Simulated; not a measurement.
# C_Sr in SrO (Fm-3m), charge +2

One charge state (+2) of a substitutional impurity in SrO (Fm-3m), run in a cell of 54 host atoms with 1 Sr taken out and 1 C put in.

Method: plane-wave PAW DFT, r2SCAN; relaxation and single points of a defect supercell at fixed charge in a uniform background.

### 1. The structure

The cell holds 54 atoms: 26 Sr, 27 O and 1 C. Its edges and angles: a = 10.947 Å, b = 10.947 Å, c = 10.947 Å, α = 60.0°, β = 60.0°, γ = 60.0°. It derives from SrO (space group Fm-3m). Nearest the centre at fractional (0.500, 0.500, 0.500): C27 at 0.00 Å, O30 at 2.58 Å, O36 at 2.58 Å, O52 at 2.58 Å, O48 at 2.58 Å, O46 at 2.58 Å, O34 at 2.58 Å, Sr11 at 3.65 Å. The cell carries charge +2.

Coordinates:

```xyz
54
Lattice="0.0000 7.7404 7.7404 7.7404 0.0000 7.7404 7.7404 7.7404 0.0000" Properties=species:S:1:pos:R:3 pbc="T T T"
Sr    2.5801    2.5801    2.5801
O     0.0000    0.0000    0.0000
Sr    5.1603    5.1603    2.5801
O     2.5801    2.5801    0.0000
Sr    7.7404    7.7404    2.5801
O     5.1603    5.1603    0.0000
Sr    5.1603    2.5801    5.1603
O     2.5801    0.0000    2.5801
Sr    7.7404    5.1603    5.1603
O     5.1603    2.5801    2.5801
Sr   10.3205    7.7404    5.1603
O     7.7404    5.1603    2.5801
Sr    7.7404    2.5801    7.7404
O     5.1603    0.0000    5.1603
Sr   10.3205    5.1603    7.7404
O     7.7404    2.5801    5.1603
Sr   12.9007    7.7404    7.7404
O    10.3205    5.1603    5.1603
Sr    2.5801    5.1603    5.1603
O     0.0000    2.5801    2.5801
Sr    5.1603    7.7404    5.1603
O     2.5801    5.1603    2.5801
Sr    7.7404   10.3205    5.1603
O     5.1603    7.7404    2.5801
Sr    5.1603    5.1603    7.7404
O     2.5801    2.5801    5.1603
C     7.7404    7.7404    7.7404
O     5.1603    5.1603    5.1603
Sr   10.3205   10.3205    7.7404
O     7.7404    7.7404    5.1603
Sr    7.7404    5.1603   10.3205
O     5.1603    2.5801    7.7404
Sr   10.3205    7.7404   10.3205
O     7.7404    5.1603    7.7404
Sr   12.9007   10.3205   10.3205
O    10.3205    7.7404    7.7404
Sr    2.5801    7.7404    7.7404
O     0.0000    5.1603    5.1603
Sr    5.1603   10.3205    7.7404
O     2.5801    7.7404    5.1603
Sr    7.7404   12.9007    7.7404
O     5.1603   10.3205    5.1603
Sr    5.1603    7.7404   10.3205
O     2.5801    5.1603    7.7404
Sr    7.7404   10.3205   10.3205
O     5.1603    7.7404    7.7404
Sr   10.3205   12.9007   10.3205
O     7.7404   10.3205    7.7404
Sr    7.7404    7.7404   12.9007
O     5.1603    5.1603   10.3205
Sr   10.3205   10.3205   12.9007
O     7.7404    7.7404   10.3205
Sr   12.9007   12.9007   12.9007
O    10.3205   10.3205   10.3205
```

Known beforehand: the electronic dielectric constant, 3.86, and the static one, 21.43, computed on the host (DFPT, PBEsol, on the r2SCAN cell), and a cell off the functional's own equilibrium shifts the ionic part.

The cell's shortest repeat is 10.9 Å.

### 2. Relaxation, r2SCAN

Each atom starts 0.05 Å or so off its site in a random direction: a symmetric start keeps its symmetry, and would miss off-centre moves and Jahn–Teller distortions. Forces are taken at one point at (¼, ¼, ¼). The cell holds 2 electrons fewer than the neutral one, with a uniform background that keeps it neutral on the whole.

qp2.relax/input.yaml

```yaml
crystal:
  lattice:
    - [0.0, 2.58013597, 2.58013597]
    - [2.58013597, 0.0, 2.58013597]
    - [2.58013597, 2.58013597, 0.0]
  atoms:
    - { symbol: Sr, position: [0.5, 0.5, 0.5] }
    - { symbol: O, position: [0.0, 0.0, 0.0] }
  supercell: [3, 3, 3]
  defects: [{ substitution: { at: 26, symbol: C } }]
total_charge: 2
basis:
  ecutwfc: 500
  xc_grid: 2
hamiltonian:
  xc: r2scan
  pseudopotentials: { kind: paw, paw: { folder: soft_1 } }
kpoints:
  mp_grid: { grid: [1, 1, 1], shift: [0.25, 0.25, 0.25] }
scf:
  occupations: { method: fixed }
  max_iter: 80
output:
  forces: true
  charged_corrections: { epsilon: 3.86, static_epsilon: 21.43 }
relax:
  f_tol: 0.02
  max_steps: 80
  random_displacement: { amplitude: 0.05, seed: 3468 }
checkpoint:
  write: "../qp2.relax.run"
  compress: false
  write_wavefunctions: true
  write_every: 100000
```

Command:

```
$ dft run input.yaml --threads 8 --pin off --max-ram 15073MiB --backend cpu --events-out ev --progress --plain --runs-dir out
```

Numbers of over 12 decimals in the logs are rounded to 6 here.

Log:

```text
[... repeated set-up lines and file paths are left out, and long positions are rounded to six places ...]
Engine: dft, aarch64-unknown-linux-gnu
Pseudopotentials: kind: paw
Pseudopotential: Sr, paw, valence charge 10, recommended cutoff 500 eV (meta_gga), soft_1/Sr.paw
Pseudopotential: O, paw, valence charge 6, recommended cutoff 500 eV (meta_gga), soft_1/O.paw
Pseudopotential: C, paw, valence charge 4, recommended cutoff 500 eV (meta_gga), soft_1/C.paw
Functional definition: r2SCAN
  parameter k0 = 0.174
  parameter k1 = 0.065
  parameter a1 = 4.9479
  exchange = r2scan_x(k0 = k0, k1 = k1, a1 = a1)
  correlation = r2scan_c
Crystal: 54 atoms, lattice volume = 927.516 Å³
Basis set: ecut = 500 eV, 23505 PW (Γ), exchange–correlation on 160×160×160 points (8 copies of the dense FFT grid, shifted against one another)
Bands: 266, of which v1, the nominal top of the filled ones, is band 212 counted from 1 (211 counted from 0)
Symmetry: 1 space group operations
k-points: 1
Non-local potential: Sr, projectors of the file, l = 0: 3, l = 1: 2, l = 2: 2
Non-local potential: O, projectors of the file, l = 0: 2, l = 1: 2, l = 2: 1
Non-local potential: C, projectors of the file, l = 0: 2, l = 1: 2, l = 2: 1
PAW form: soft (Blöchl's): semilocal exchange-correlation on the pseudo side does not see the compensation charge
PAW frozen core: Sr, regenerated for the run's functional (the file was generated under x = pbe(κ = 0.804, μ = 0.219515), c = pbe(β = 0.066725))
PAW frozen core: O, regenerated for the run's functional (the file was generated under x = pbe(κ = 0.804, μ = 0.219515), c = pbe(β = 0.066725))
PAW frozen core: C, regenerated for the run's functional (the file was generated under x = pbe(κ = 0.804, μ = 0.219515), c = pbe(β = 0.066725))
PAW one-centre angular grid: Sr, 302 points (default); XC on 160 Gauss nodes
PAW one-centre angular grid: O, 302 points (default); XC on 160 Gauss nodes
PAW one-centre angular grid: C, 302 points (default); XC on 219 of its mesh's 2255 points in the sphere
Initial density: superposition of atomic densities (chi_scale 0.1, normalization cell, long waves kept (reshape's long-wave potential 0.31 eV rms))
Initial wavefunctions: pseudopotential atomic-orbital guess
Functional: x = r2scan, c = r2scan; τ floored in thin density (d = 2e-4 eV/Å³)
SCF iter   1: F=—  HF=-108142.909597 eV  |F-HF|=—  |Δ(HF+E_count)|=         —  Δρ=7.77e-2  dr2=9.77e1  dr2_τ=2.78e0  ethr=3.10e-3  ⟨swp⟩=17.0  Hψ=1498  notcnv=0  defer=53
preconditioner: auto → Resta (q_TF=auto, 2.395 Å⁻¹)  ε∞=3.2  [insulator: Δε(μ)=0.245 eV  Ē_g=16.017 eV  n_scr=180 (ndim 8)  ℏωp=23.5 eV  f_vac=0.000  ε∞_Penn≈3.2]
SCF iter   2: F=—  HF=-108128.242830 eV  |F-HF|=—  |Δ(HF+E_count)|=    1.47e1  Δρ=3.67e-2  dr2=1.43e1  dr2_τ=1.70e0  ethr=3.10e-3  ⟨swp⟩=5.0  Hψ=563  notcnv=0  defer=50
SCF iter   3: F=—  HF=-108128.710656 eV  |F-HF|=—  |Δ(HF+E_count)|=   4.68e-1  Δρ=3.69e-2  dr2=1.61e1  dr2_τ=1.13e0  ethr=3.10e-3  ⟨swp⟩=3.0  Hψ=453  notcnv=0  defer=50
SCF iter   4: F=—  HF=-108128.552013 eV  |F-HF|=—  |Δ(HF+E_count)|=   1.59e-1  Δρ=2.58e-2  dr2=8.20e0  dr2_τ=4.92e-1  ethr=3.10e-3  ⟨swp⟩=3.0  Hψ=475  notcnv=0  defer=51
SCF iter   5: F=—  HF=-108129.284453 eV  |F-HF|=—  |Δ(HF+E_count)|=   7.32e-1  Δρ=2.81e-2  dr2=9.53e0  dr2_τ=6.01e-1  ethr=1.93e-3  ⟨swp⟩=2.0  Hψ=367  notcnv=0  defer=50
SCF iter   6: F=—  HF=-108128.326170 eV  |F-HF|=—  |Δ(HF+E_count)|=   9.58e-1  Δρ=1.63e-2  dr2=3.59e0  dr2_τ=1.11e-1  ethr=1.93e-3  ⟨swp⟩=2.0  Hψ=242  notcnv=0  defer=50
SCF iter   7: F=—  HF=-108128.143664 eV  |F-HF|=—  |Δ(HF+E_count)|=   1.83e-1  Δρ=1.15e-2  dr2=9.89e-1  dr2_τ=4.44e-2  ethr=8.47e-4  ⟨swp⟩=2.0  Hψ=284  notcnv=0  defer=50
SCF iter   8: F=—  HF=-108128.070586 eV  |F-HF|=—  |Δ(HF+E_count)|=   7.31e-2  Δρ=8.10e-3  dr2=4.43e-1  dr2_τ=2.28e-2  ethr=2.33e-4  ⟨swp⟩=2.0  Hψ=272  notcnv=0  defer=52
SCF iter   9: F=—  HF=-108128.146663 eV  |F-HF|=—  |Δ(HF+E_count)|=   7.61e-2  Δρ=1.20e-2  dr2=1.57e0  dr2_τ=7.78e-2  ethr=1.04e-4  ⟨swp⟩=3.0  Hψ=299  notcnv=0  defer=52  recentre
SCF iter  10: F=—  HF=-108128.089424 eV  |F-HF|=—  |Δ(HF+E_count)|=   5.72e-2  Δρ=8.65e-3  dr2=7.20e-1  dr2_τ=2.83e-2  ethr=1.04e-4  ⟨swp⟩=2.0  Hψ=298  notcnv=0  defer=52
[...]
SCF iter  74: F=—  HF=-108128.048245 eV  |F-HF|=—  |Δ(HF+E_count)|=   8.99e-5  Δρ=4.44e-3  dr2=6.38e-2  dr2_τ=5.03e-3  ethr=1.31e-5  ⟨swp⟩=1.0  Hψ=216  notcnv=0  defer=50
SCF iter  75: F=—  HF=-108128.048406 eV  |F-HF|=—  |Δ(HF+E_count)|=   1.62e-4  Δρ=4.80e-3  dr2=7.47e-2  dr2_τ=5.90e-3  ethr=1.31e-5  ⟨swp⟩=1.0  Hψ=216  notcnv=0  defer=50
SCF iter  76: F=—  HF=-108128.048199 eV  |F-HF|=—  |Δ(HF+E_count)|=   2.07e-4  Δρ=4.41e-3  dr2=6.29e-2  dr2_τ=4.99e-3  ethr=1.31e-5  ⟨swp⟩=1.0  Hψ=216  notcnv=0  defer=50
SCF iter  77: F=—  HF=-108128.048364 eV  |F-HF|=—  |Δ(HF+E_count)|=   1.65e-4  Δρ=4.78e-3  dr2=7.45e-2  dr2_τ=5.87e-3  ethr=1.31e-5  ⟨swp⟩=1.0  Hψ=216  notcnv=0  defer=50
SCF iter  78: F=—  HF=-108128.049865 eV  |F-HF|=—  |Δ(HF+E_count)|=   1.50e-3  Δρ=4.42e-3  dr2=6.32e-2  dr2_τ=4.97e-3  ethr=1.31e-5  ⟨swp⟩=1.0  Hψ=486  notcnv=0
SCF iter  79: F=—  HF=-108128.050004 eV  |F-HF|=—  |Δ(HF+E_count)|=   1.39e-4  Δρ=4.77e-3  dr2=7.45e-2  dr2_τ=5.87e-3  ethr=1.31e-5  ⟨swp⟩=1.0  Hψ=486  notcnv=0
SCF iter  80: F=—  HF=-108128.049885 eV  |F-HF|=—  |Δ(HF+E_count)|=   1.19e-4  Δρ=4.43e-3  dr2=6.35e-2  dr2_τ=4.99e-3  ethr=1.31e-5  ⟨swp⟩=1.0  Hψ=486  notcnv=0
Error: did not converge after 80 iterations: dr2 = 6.35e-2 (threshold 1.00e-5), under the density mixer `msr1`, which `scf.mixing.algorithm: auto` chose by the deck's other keys (type `scf.mixing.algorithm: msr1` to keep it); [...]
```

It took 54 s on 8 threads of Arm Neoverse V1, shared host; peak memory 2 GiB.

The column dr2 measures how far the density is from self-consistency, as an energy; F and HF (Harris–Foulkes) agree once it is small.

Residual by cycle:

cycle, log10 residual and a bar from the least value:
```
        1        2.0 ##############################
        8       -0.4 ########
       15       -1.2 
       23       -1.1 #
       30       -1.2 
       37       -1.2 #
       44       -1.2 
       51       -1.1 #
       58       -1.2 
       66       -1.2 
       73       -1.1 #
       80       -1.2
```

The run stopped without converging, so none of its numbers is a property of the system.

After 80 cycles the residual stands at 0.064, against 0.072 at cycle 41 and a least value of 0.055. The cap of 80 cycles in the input ended the loop.

The program's message: “Error: did not converge after 80 iterations: dr2 = 6.35e-2 (threshold 1.00e-5), under the density mixer `msr1`, which `scf.mixing.algorithm: auto` chose by the deck's other keys (type `scf.mixing.algo …”

[end of part 1 of 3]

[Logs are printed without paths, hosts, clocks, repeated set-up lines and the standing remarks that a program may print on its own settings, such as how far it seeks lower states.]

[Hosts, paths, dates, database ids (printed as entryN), source tags and the programs' standing remarks are cut or masked in the printed files.]

[A defect's name tells the site on which it was built; relaxed atoms can leave that site.]

[For some hosts the program warned that the k-mesh of the response run may be too coarse for force constants and the static dielectric constant; such warnings are not shown here.]
